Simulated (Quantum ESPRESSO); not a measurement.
# YFe2Si2: energy over the lowest, ferro ++ against volume, fitted and tested on a withheld row

System: YFe2Si2, 1 Y, 2 Fe and 2 Si in the cell, space group I4/mmm. From the study “YFe2Si2: orders under volume”.

Method: PBE; plane waves with GBRV 1.5 PBE potentials (Quantum ESPRESSO 7.5). Settings shared by all rows: cutoff 544.23 eV, 10×10×10 k-mesh, fermi-dirac occupations, smearing width 0.05 eV. The parallel start holds a moment of 0.15 μB or more only at 0.96, 1, 1.04 and 1.08. Dashes mark runs that did not finish or were not started for lack of time.

The table, with one value held back:

```
volume (factor)  energy over the lowest, ferro ++ (meV an atom)
           0.92                                           37.10
           0.96                                            5.04
              1                                            0.00
           1.04                                               ?
           1.08                                           50.91
```

Choose a law, fit it, and give the withheld energy over the lowest, ferro ++ (volume = 1.04 factor).

**Law.** Energy against volume follows the Birch–Murnaghan form, which is a polynomial in the Eulerian strain: second order (which fixes B′ at 4), a parabola in t = (V/1)^(−2/3) − 1. In symbols, E = c0 + c1 t + c2 t², with energy over the lowest, ferro ++ in meV an atom.

**Fit.** Least squares on 4 rows gives c0 = -0.078893, c1 = -240.675 and c2 = 15578.4.

```
volume (factor)          t  computed     fit  computed − fit
           0.92   0.057162     37.10  37.066           0.034
           0.96   0.027588      5.04   5.138          -0.098
              1          0      0.00  -0.079           0.079
           1.08  -0.050013     50.91  50.925          -0.015
```

The slope vanishes at t = 0.007725, so the minimum lies at V = 1 × (1 + t)^(−3/2) = 0.9885. That is the minimum of this magnetic state alone.

Shape and fractional positions are held, so this modulus can lie above that of a cell free to relax.

**Prediction.** At volume = 1.04 factor, t = -0.025808, so the law predicts 16.509 meV an atom. The computed value is 16.69 meV an atom, 0.181 above the prediction. The row lies between fitted rows, so this is an interpolation.

Wall times in the study that this comes from, which may hold more runs than are used here (Quantum ESPRESSO's pw.x, YFe2Si2, 5 atoms, k-mesh 10×10×10, cutoff 544.2 eV), all on 4 MPI ranks of Arm Neoverse N1, shared host:

| run | level | runs | wall time |
| --- | --- | --- | --- |
| SCF | PBE, spin-polarised | 9 | 7.2 to 13 min each |
| SCF | PBE | 4 | 2.4 to 3 min each |
| SCF (stopped at its time limit) | PBE, spin-polarised | 1 | 8.1 min |

[Logs and program files are shortened in this print: banners, set-up blocks, solver, clock and traceback lines can be left out without a mark of their own.]

[Logs are printed without paths, hosts, clocks, repeated set-up lines and the standing remarks that a program may print on its own settings, such as how far it seeks lower states.]

[Hosts, paths, dates, database ids (printed as entryN), source tags and the programs' standing remarks are cut or masked in the printed files.]

[Where a cell is said to come from a database of computed structures, the database is the Materials Project.]
